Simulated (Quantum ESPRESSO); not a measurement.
# The (211) face of bcc Li (8-atom slab): surface electronic structure, part 2 of 8

Wanted: the bands by layer, the work function or ionisation potential, and valence spectra of the (211) face of bcc Li (8-atom slab).

Quantum ESPRESSO 7.5; DFT, PBE, plane waves, ultrasoft GBRV pseudopotentials, scalar-relativistic.

So far. Step 2 (The crystal that the slab is cut from: self-consistent …): The run ends at a pressure of -0.80 GPa.

## (3) The crystal that the slab is cut from: levels for the DOS

The levels for the density of states are solved on the fixed potential, without another SCF cycle.

Input file nscf.in:

```
&control
  calculation = 'nscf'
  prefix = 'pes'
  outdir = './tmp'
  pseudo_dir = './pp'
  verbosity = 'high'
/
&system
  ibrav = 0
  nat = 1
  ntyp = 1
  ecutwfc = 40.0
  ecutrho = 200.0
  occupations = 'smearing'
  nbnd = 14
  smearing = 'fd'
  degauss = 0.00367
/
&electrons
  conv_thr = 1e-09
  mixing_beta = 0.5
  electron_maxstep = 120
  diago_full_acc = .true.
/
ATOMIC_SPECIES
Li 6.9400 li_pbe_v1.4.uspp.F.UPF
CELL_PARAMETERS angstrom
 -1.754650000 1.754650000 1.754650000
 1.754650000 -1.754650000 1.754650000
 1.754650000 1.754650000 -1.754650000
ATOMIC_POSITIONS crystal
Li 0.000000000 0.000000000 0.000000000
K_POINTS automatic
20 20 20 0 0 0
```

The run is started by

```console
> OMP_NUM_THREADS=1 mpirun -n 8 pw.x -nk 8 -in nscf.in > nscf.out
```

The log of the run:

```text
[banner, memory and clock lines left out]
Program PWSCF v.7.5 starts

          URL

     Atomic positions and unit cell read from directory:
     ./tmp/pes.save/

     Message from routine setup:
     using ibrav=0 with symmetry is DISCOURAGED, use correct ibrav instead

     G-vector sticks info

     bravais-lattice index     =            0
     lattice parameter (alat)  =       5.7431  a.u.
     unit-cell volume          =     145.8237 (a.u.)^3
     number of atoms/cell      =            1
     number of atomic types    =            1
     number of electrons       =         3.00
     number of Kohn-Sham states=           14
     kinetic-energy cutoff     =      40.0000  Ry
     charge density cutoff     =     200.0000  Ry
     Exchange-correlation=  SLA  PW   PBX  PBC
                           (   1   4   3   4   0   0   0)

     celldm(1)=   5.743148  celldm(2)=   0.000000  celldm(3)=   0.000000
     celldm(4)=   0.000000  celldm(5)=   0.000000  celldm(6)=   0.000000

     crystal axes: (cart. coord. in units of alat)
               a(1) = (  -0.577350   0.577350   0.577350 )
               a(2) = (   0.577350  -0.577350   0.577350 )
               a(3) = (   0.577350   0.577350  -0.577350 )

     reciprocal axes: (cart. coord. in units 2 pi/alat)
               b(1) = ( -0.000000  0.866025  0.866025 )
               b(2) = (  0.866025 -0.000000  0.866025 )
               b(3) = (  0.866025  0.866025  0.000000 )

     PseudoPot. # 1 for Li read from file:
     ./pp/li_pbe_v1.4.uspp.F.UPF
     Pseudo is Ultrasoft, Zval =  3.0
     Generated by new atomic code, or converted to UPF format
     Using radial grid of  751 points,  5 beta functions with:
                l(1) =   0
                l(2) =   0
                l(3) =   0
                l(4) =   1
                l(5) =   1
     Q(r) pseudized with 10 coefficients,  rinner =    1.150   1.150   1.150

     atomic species   valence    mass     pseudopotential
     Li                3.00     6.94000     Li( 1.00)

     48 Sym. Ops., with inversion, found

                                    s                        frac. trans.

      isym =  1     identity

 cryst.   s( 1) = (     1          0          0      )
                  (     0          1          0      )
                  (     0          0          1      )

 cart.    s( 1) = (  1.0000000  0.0000000  0.0000000 )
                  (  0.0000000  1.0000000 -0.0000000 )
                  ( -0.0000000 -0.0000000  1.0000000 )

      isym =  2     180 deg rotation - cart. axis [0,0,1]

 cryst.   s( 2) = (     0          1          0      )
                  (     1          0          0      )
                  (    -1         -1         -1      )

 cart.    s( 2) = ( -1.0000000 -0.0000000  0.0000000 )
                  ( -0.0000000 -1.0000000 -0.0000000 )
                  (  0.0000000  0.0000000  1.0000000 )

      isym =  3     180 deg rotation - cart. axis [0,1,0]

 cryst.   s( 3) = (     0          0          1      )
                  (    -1         -1         -1      )
                  (     1          0          0      )

 cart.    s( 3) = ( -1.0000000  0.0000000 -0.0000000 )
                  ( -0.0000000  1.0000000  0.0000000 )
                  (  0.0000000 -0.0000000 -1.0000000 )

      isym =  4     180 deg rotation - cart. axis [1,0,0]

 cryst.   s( 4) = (    -1         -1         -1      )
                  (     0          0          1      )
                  (     0          1          0      )

 cart.    s( 4) = (  1.0000000 -0.0000000 -0.0000000 )
                  (  0.0000000 -1.0000000  0.0000000 )
                  ( -0.0000000  0.0000000 -1.0000000 )

      isym =  5     180 deg rotation - cart. axis [1,1,0]

 cryst.   s( 5) = (    -1          0          0      )
[...]
cart.    s( 5) = (  0.0000000  1.0000000 -0.0000000 )
[...]
isym =  6     180 deg rotation - cart. axis [1,-1,0]

 cryst.   s( 6) = (     0         -1          0      )
[...]
cart.    s( 6) = ( -0.0000000 -1.0000000 -0.0000000 )
[...]
isym =  7      90 deg rotation - cart. axis [0,0,-1]

 cryst.   s( 7) = (     1          1          1      )
[...]
cart.    s( 7) = ( -0.0000000  1.0000000  0.0000000 )
[...]
isym =  8      90 deg rotation - cart. axis [0,0,1]

 cryst.   s( 8) = (     0          0         -1      )
[...]
cart.    s( 8) = (  0.0000000 -1.0000000  0.0000000 )
[...]
isym =  9     180 deg rotation - cart. axis [1,0,1]

 cryst.   s( 9) = (    -1          0          0      )
[...]
cart.    s( 9) = (  0.0000000 -0.0000000  1.0000000 )
[...]
isym = 10     180 deg rotation - cart. axis [-1,0,1]

 cryst.   s(10) = (     0          0         -1      )
[...]
cart.    s(10) = (  0.0000000 -0.0000000 -1.0000000 )
[...]
isym = 11      90 deg rotation - cart. axis [0,1,0]

 cryst.   s(11) = (     1          1          1      )
[...]
cart.    s(11) = ( -0.0000000  0.0000000  1.0000000 )
[...]
isym = 12      90 deg rotation - cart. axis [0,-1,0]

 cryst.   s(12) = (     0         -1          0      )
[...]
cart.    s(12) = (  0.0000000  0.0000000 -1.0000000 )
[...]
isym = 13     180 deg rotation - cart. axis [0,1,1]

 cryst.   s(13) = (     1          1          1      )
[...]
cart.    s(13) = ( -1.0000000  0.0000000  0.0000000 )
[...]
isym = 14     180 deg rotation - cart. axis [0,1,-1]

 cryst.   s(14) = (    -1          0          0      )
[...]
cart.    s(14) = ( -1.0000000  0.0000000 -0.0000000 )
[...]
isym = 15      90 deg rotation - cart. axis [-1,0,0]

 cryst.   s(15) = (     0         -1          0      )
[...]
cart.    s(15) = (  1.0000000 -0.0000000  0.0000000 )
[...]
isym = 16      90 deg rotation - cart. axis [1,0,0]

 cryst.   s(16) = (     0          0         -1      )
[...]
cart.    s(16) = (  1.0000000  0.0000000 -0.0000000 )
[...]
isym = 17     120 deg rotation - cart. axis [-1,-1,-1]

 cryst.   s(17) = (     0          0          1      )
[...]
cart.    s(17) = ( -0.0000000  1.0000000  0.0000000 )
[...]
isym = 18     120 deg rotation - cart. axis [-1,1,1]

 cryst.   s(18) = (     1          0          0      )
[...]
occupation numbers
     1.0000   1.0000   0.0000   0.0000   0.0000   0.0000   0.0000   0.0000
     0.0000   0.0000   0.0000   0.0000   0.0000   0.0000

          k = 0.2165 0.2165 0.0000 (   623 PWs)   bands (ev):

   -45.8693  -1.5835   9.0607  12.0343  13.2182  15.3674  16.7381  19.6227
    22.5503  24.9766  27.1843  27.6445  27.8564  31.8626

     occupation numbers
     1.0000   1.0000   0.0000   0.0000   0.0000   0.0000   0.0000   0.0000
     0.0000   0.0000   0.0000   0.0000   0.0000   0.0000

          k = 0.2598 0.2598 0.0000 (   622 PWs)   bands (ev):

   -45.8670  -1.0802   7.6103  11.5484  12.8354  14.8225  16.7702  20.1181
    23.4825  26.7552  27.2228  28.9335  29.5315  30.2500

     occupation numbers
     1.0000   1.0000   0.0000   0.0000   0.0000   0.0000   0.0000   0.0000
     0.0000   0.0000   0.0000   0.0000   0.0000   0.0000

          k = 0.3031 0.3031 0.0000 (   626 PWs)   bands (ev):

   -45.8649  -0.4991   6.2756  11.1633  12.5173  14.3981  16.8588  20.7398
    24.2728  26.8623  28.5652  28.6574  31.0427  31.5420

     occupation numbers
     1.0000   1.0000   0.0000   0.0000   0.0000   0.0000   0.0000   0.0000
     0.0000   0.0000   0.0000   0.0000   0.0000   0.0000

          k = 0.3464 0.3464 0.0000 (   622 PWs)   bands (ev):

[...]
occupation numbers
[...]
k = 0.3897 0.3897 0.0000 (   622 PWs)   bands (ev):

[...]
occupation numbers
[...]
k =-0.4330-0.4330 0.0000 (   630 PWs)   bands (ev):

[...]
occupation numbers
[...]
k = 0.0866 0.0433 0.0433 (   621 PWs)   bands (ev):

[...]
occupation numbers
[...]
k = 0.1299 0.0866 0.0433 (   628 PWs)   bands (ev):

[...]
occupation numbers
[...]
k = 0.1732 0.1299 0.0433 (   625 PWs)   bands (ev):

[...]
occupation numbers
[...]
k = 0.2165 0.1732 0.0433 (   624 PWs)   bands (ev):

[...]
occupation numbers
[...]
k = 0.2598 0.2165 0.0433 (   624 PWs)   bands (ev):

[...]
occupation numbers
[...]
k = 0.3031 0.2598 0.0433 (   622 PWs)   bands (ev):

[...]
k =-0.0000-0.0000 0.0866 (   623 PWs)   bands (ev):

[...]
k = 0.0000-0.0433 0.1299 (   629 PWs)   bands (ev):

[...]
k =-0.0000-0.0866 0.1732 (   627 PWs)   bands (ev):

[...]
k = 0.0433-0.0433 0.1732 (   631 PWs)   bands (ev):

[...]
k = 0.0000-0.1299 0.2165 (   625 PWs)   bands (ev):

[...]
k = 0.0433-0.0866 0.2165 (   625 PWs)   bands (ev):

[...]
k = 0.0000-0.1732 0.2598 (   625 PWs)   bands (ev):

[...]
k = 0.0433-0.1299 0.2598 (   623 PWs)   bands (ev):

[...]
k = 0.0866-0.0866 0.2598 (   626 PWs)   bands (ev):

[...]
k =-0.0000-0.2165 0.3031 (   620 PWs)   bands (ev):

[...]
k = 0.0433-0.1732 0.3031 (   620 PWs)   bands (ev):

[...]
k = 0.0866-0.1299 0.3031 (   620 PWs)   bands (ev):

[...]
k = 0.0000-0.2598 0.3464 (   625 PWs)   bands (ev):

[...]
k = 0.0433-0.2165 0.3464 (   626 PWs)   bands (ev):

[...]
k = 0.0866-0.1732 0.3464 (   622 PWs)   bands (ev):

[...]
k = 0.1299-0.1299 0.3464 (   622 PWs)   bands (ev):

[...]
k = 0.0000-0.3031 0.3897 (   628 PWs)   bands (ev):

[...]
k = 0.0433-0.2598 0.3897 (   628 PWs)   bands (ev):

[...]
k = 0.0866-0.2165 0.3897 (   623 PWs)   bands (ev):

[...]
k =-0.8660-0.3897-0.3897 (   624 PWs)   bands (ev):

[...]
k =-0.8227-0.3464-0.3897 (   621 PWs)   bands (ev):

[...]
k =-0.7794-0.3031-0.3897 (   621 PWs)   bands (ev):

[...]
k =-0.7361-0.2598-0.3897 (   620 PWs)   bands (ev):

[...]
k =-0.6928-0.2165-0.3897 (   620 PWs)   bands (ev):

[...]
k =-0.7794-0.3464-0.3464 (   620 PWs)   bands (ev):

[...]
k =-0.7361-0.3031-0.3464 (   618 PWs)   bands (ev):

[...]
k =-0.6928-0.2598-0.3464 (   617 PWs)   bands (ev):

[...]
k =-0.6495-0.2165-0.3464 (   617 PWs)   bands (ev):

[...]
k =-0.6928-0.3031-0.3031 (   615 PWs)   bands (ev):

[...]
k =-0.6495-0.2598-0.3031 (   617 PWs)   bands (ev):

[...]
k =-0.6062-0.2598-0.2598 (   616 PWs)   bands (ev):

[...]
k = 0.4330 0.3897 0.2165 (   620 PWs)   bands (ev):

[...]
k =-0.0000-0.0433 0.2165 (   623 PWs)   bands (ev):

[...]
k = 0.3464 0.2598 0.2598 (   623 PWs)   bands (ev):

[...]
k = 0.3897 0.3031 0.2598 (   620 PWs)   bands (ev):

[...]
k = 0.4330 0.3464 0.2598 (   626 PWs)   bands (ev):

[...]
k = 0.4763 0.3897 0.2598 (   620 PWs)   bands (ev):

[...]
k = 0.4330 0.3031 0.3031 (   623 PWs)   bands (ev):

[...]
k = 0.4763 0.3464 0.3031 (   622 PWs)   bands (ev):

[...]
k = 0.5196 0.3464 0.3464 (   625 PWs)   bands (ev):

[...]
k =-0.0000-0.1732 0.3464 (   616 PWs)   bands (ev):

[...]
k = 0.0000-0.2598 0.4330 (   626 PWs)   bands (ev):

[...]
k = 0.0433-0.2165 0.4330 (   622 PWs)   bands (ev):

[...]
occupation numbers
[...]
k = 0.0866-0.1732 0.4330 (   624 PWs)   bands (ev):

[...]
occupation numbers
[...]
k = 0.1299-0.1299 0.4330 (   621 PWs)   bands (ev):

[...]
occupation numbers
[...]
k = 0.0000-0.3031 0.4763 (   622 PWs)   bands (ev):

[...]
occupation numbers
[...]
k = 0.0433-0.2598 0.4763 (   624 PWs)   bands (ev):

   -45.8611   0.8063   4.7704   9.1438  12.1544  15.5650  16.5996  20.0070
    22.1672  28.6666  30.2202  30.7757  34.1131  35.2127

     occupation numbers
     1.0000   0.2513   0.0000   0.0000   0.0000   0.0000   0.0000   0.0000
     0.0000   0.0000   0.0000   0.0000   0.0000   0.0000

          k = 0.0866-0.2165 0.4763 (   621 PWs)   bands (ev):

   -45.8610   0.6985   5.3382   8.4325  12.3934  15.0530  17.3599  19.9114
    22.1106  27.3837  30.4956  31.0124  33.9135  35.6303

     occupation numbers
     1.0000   0.7437   0.0000   0.0000   0.0000   0.0000   0.0000   0.0000
     0.0000   0.0000   0.0000   0.0000   0.0000   0.0000

          k = 0.1299-0.1732 0.4763 (   623 PWs)   bands (ev):

   -45.8609   0.6412   5.8281   7.8357  12.6399  14.6705  17.6501  20.2658
    22.0566  26.3671  30.6284  31.4534  33.1093  37.0467

     occupation numbers
     1.0000   0.9015   0.0000   0.0000   0.0000   0.0000   0.0000   0.0000
     0.0000   0.0000   0.0000   0.0000   0.0000   0.0000

          k =-0.8660-0.3464-0.3464 (   624 PWs)   bands (ev):

   -45.8608   1.2457   3.8757   9.5949  12.0373  15.3950  16.4560  20.6612
    22.0956  29.4338  29.7320  32.4168  33.3003  34.9270

     occupation numbers
     1.0000   0.0001   0.0000   0.0000   0.0000   0.0000   0.0000   0.0000
     0.0000   0.0000   0.0000   0.0000   0.0000   0.0000

          k =-0.8227-0.3031-0.3464
```

Wall time 3.8 s (8 MPI ranks of Arm Neoverse V1, shared host); 29 s of CPU time.

This step gave:

```
Fermi energy : 0.7517 eV
```

[end of part 2 of 8]

[Logs are printed without paths, hosts, clocks, repeated set-up lines and the standing remarks that a program may print on its own settings, such as how far it seeks lower states.]

[Hosts, paths, dates, database ids (printed as entryN), source tags and the programs' standing remarks are cut or masked in the printed files.]

[Maps of the electrostatic potential energy from the unnamed code leave out the sawtooth potential of an applied field or a dipole correction, so their vacuum need not be flat; work functions include it.]
